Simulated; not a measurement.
# Charge state 0 of V_N-V_Al in AlN (F-43m), part 2 of 2

How does the lattice of AlN (F-43m) respond to V_N-V_Al at charge 0, and which states lie at the filling edge? The model is a cell of 54 host atoms with 1 N and 1 Al taken out.

Plane-wave PAW DFT, r2SCAN and PBEsol; relaxation and single points of a defect supercell.

So far. Step 3 (Single point on the relaxed structure): Under r2SCAN at the first k-point of a 2×2×2 shifted mesh, the highest filled state is spread over 4 of 52 atoms, and the lowest empty one, 0.56 eV above it, is spread over 9 of 52 atoms.

## 3. Single point on the relaxed structure (continued)

Valence density in the ac plane at fractional y = 0.375, through the centre, with atoms of Al and N within 0.45 Å of it. It is the smooth field of the valence electrons, not physical close to the nuclei.

Ten even steps from '_' (0.0 e/Å³) to '@' (3.1 e/Å³), each cell a mean:
```
________..__________________________________________
____________________________________________________
......__________........__________......__________..
--==--..________..::==--::________..--==::..______..
==####--..________::**##++::______::++%%**::..____..
--**@@**::________..==%%%%==..____..==%%@@**::..__..
..--++++::__________..==++==::______::++##**--..____
__..::::..____________..::::..________..::--::..____
__________________________________________....______
____________________________________________________
......____________________________......____________
::----..__________________________..--==::..________
::**%%++::________________________::++%%**::..______
::++@@%%==..______________________..==%%@@**::______
..--**##++::..______________________::++##**--..____
__..::----::__________________________..----::..____
______......____________________________......______
____________________________________________________
......__________........__________........__________
::==--..________..--==--..________::--==::..______..
--**%%++::______..==####==..______::++%%**::..____..
::**@@@@==..____..::##@@##--..____..==@@@@++::______
..--**##++::..____..--****==..______::++##++::..____
__..::::::..________..::::::..________..::::....____
```
Columns run along a (9.3 Å), rows up along c (9.3 Å). Atoms in or near the plane, at fractional coordinates: Al at (0.01, 0.99), N at (0.08, 0.09), Al at (0.00, 0.33), N at (0.08, 0.42), Al at (0.00, 0.67), N at (0.06, 0.76), Al at (0.33, 0.99), N at (0.42, 0.09), Al at (0.32, 0.32), N at (0.43, 0.76), Al at (0.67, 0.00), N at (0.75, 0.09), Al at (0.71, 0.32), N at (0.75, 0.42) and more.

## 4. Single point, PBEsol

PBEsol on the same structure is run to see how far the result rests on the functional, though not on the errors that semilocal functionals share.

File q0.pbesol/input.yaml:

```yaml
crystal:
  checkpoint: "../q0.relax.run"
  host: checkpoint
basis:
  ecutwfc: 420
  xc_grid: 2
hamiltonian:
  xc: pbesol
kpoints:
  mp_grid: { grid: [2, 2, 2], shift: [0.5, 0.5, 0.5] }
scf:
  occupations: { method: fermi_dirac, width: 0.01 }
  max_iter: 60
output:
  forces: true
  eigenvalues: true
  charged_corrections:
    epsilon: 4.64
    static_epsilon: 8.52
    defect_position: [0.375, 0.375, 0.541667]
checkpoint:
  write: "../q0.pbesol.run"
  compress: false
  write_wavefunctions: false
  write_every: 100000
```

The run is started by

```bash
> dft run input.yaml --threads 4 --pin off --max-ram 7536MiB --backend cpu --events-out ev --progress --plain --runs-dir out
```

Run time: 18 s. Hardware: 4 threads of Arm Neoverse V1, shared host; peak memory 1.8 GiB; 68 s of CPU time.

Under PBEsol at a 2×2×2 shifted mesh the largest force component on this structure is 0.24 eV/Å, so it isn't at rest in these settings. Filled and empty levels lie 0.34 eV apart.

From the caveats of place-levels on the r2SCAN run of this state at a 2×2×2 shifted mesh, each cut to its opening words:

- charge 0: the far atoms show a dipole or second moment of the defect's charge, for which the correction takes or leaves out 2.364 eV: further moments aren't read, and [...]
- charge 0: its displacements don't fall off away from the defect: farther atoms stand 0.024 Å off the host's places

## 5. What came out

```
charge                                                                 : 0
total moment                                                           : none, the run has no spin polarisation
energy gained in the first finished relaxation of this state as set up : 2.33 eV, from the randomly displaced start
largest displacement from the ideal sites (r2SCAN)                     : 0.33 Å
atoms nearest to the centre (r2SCAN)                                   : N 2.51, N 2.52, N 2.54, Al 2.67, Al 2.68, Al 2.68 Å
highest filled state at the first k-point                              : spread over 4 of 52 atoms
lowest empty state at the first k-point                                : 0.56 eV above it, spread over 9 of 52 atoms
```

What this shows: At charge 0 the cell relaxes by 2.33 eV from its start (a figure that depends in part on that start) in its first finished relaxation; after the last one (r2SCAN) atoms stand up to 0.33 Å from the ideal sites; at the first k-point the highest filled state is spread over 4 of 52 atoms and the lowest empty one lies 0.56 eV above it. place-levels (r2SCAN) holds charge 0 at 0 μB (lowest) and 2 μB (0.00 eV over the lowest), and puts (+1/0) at 1.40 eV and (0/−1) at 1.87 eV above the valence top, with a gap of 3.93 eV. The energy fell by 2.334 eV from the randomly displaced start; against the sites as typed, Al27 ends farthest off, by 0.33 Å, once the mean shift is taken out. Under r2SCAN at a 2×2×2 shifted mesh the largest force component on this structure is 0.17 eV/Å, so it isn't at rest in these settings. Limits: r2SCAN makes the gap too small and tends to spread out bound carriers; force components of up to 0.17 eV/Å remain in a run at the final settings.

[Logs are printed without paths, hosts, clocks, repeated set-up lines and the standing remarks that a program may print on its own settings, such as how far it seeks lower states.]

[Hosts, paths, dates, database ids (printed as entryN), source tags and the programs' standing remarks are cut or masked in the printed files.]

[A defect's name tells the site on which it was built; relaxed atoms can leave that site.]

[For some hosts the program warned that the k-mesh of the response run may be too coarse for force constants and the static dielectric constant; such warnings are not shown here.]
